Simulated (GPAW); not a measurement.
In2O3 (R-3c), treated twice.

```
In O
1.0
     2.74350    1.58396    4.83667
    -2.74350    1.58396    4.83667
     0.00000   -3.16792    4.83667
In O
4 6
Direct
  0.35731 0.35731 0.35731
  0.14269 0.14269 0.14269
  0.64269 0.64269 0.64269
  0.85731 0.85731 0.85731
  0.54800 0.95200 0.25000
  0.25000 0.54800 0.95200
  0.95200 0.25000 0.54800
  0.45200 0.04800 0.75000
  0.75000 0.45200 0.04800
  0.04800 0.75000 0.45200
```

The cell and positions come from the Crystallography Open Database and are kept as given unless a step says otherwise. This is not the form that In2O3 usually takes at ambient conditions.

The first (GPAW, G0W0 on LDA, PAW, 2×2×2 mesh, 150 bands, screening to 65 eV, Godby-Needs plasmon pole) moved the gap on the mesh from 1.22 eV to 2.33 eV.

**Question.** What gap does the second give (GPAW, G0W0 on LDA, PAW, 2×2×2 mesh, 150 bands, screening to 65 eV, full frequency, Hilbert transform)?

2.29 eV, that is −0.04 eV from the first. These two treatments agree here; that need not hold for other pole counts or grids.

These stock PAW sets were not made for GW.

In the G0W0 run levels were corrected at 1 k point alone, so a gap called «on the mesh» is the least over those, and an edge elsewhere would be missed.

Measured cost of this study's runs, whether or not they are used above (GPAW, LDA, In2O3, 10 atoms, k-mesh 2×2×2, cutoff 600 eV), all on 4 MPI ranks of Arm Neoverse V2, shared host:

| run | bands | screening cutoff | frequencies | wall time |
| --- | --- | --- | --- | --- |
| states at fixed density | 160 | – | – | 34 s |
| G0W0 | 150 | 65 eV | plasmon pole | 29 s |
| G0W0 | 150 | 65 eV | full frequency | 55 s |

Each time is that of one step. Some steps read the files of earlier runs, which need not all be listed here.

[Paths, hosts, dates, memory and timing lines, banners, echoed tables and standing remarks are left out of the program output.]

[Logs are printed without paths, hosts, clocks, repeated set-up lines and the standing remarks that a program may print on its own settings, such as how far it seeks lower states.]

[Runs of the session that timed out or met a known fault of the program may be left out.]

[Hosts, paths, dates, database ids (printed as entryN), source tags and the programs' standing remarks are cut or masked in the printed files.]
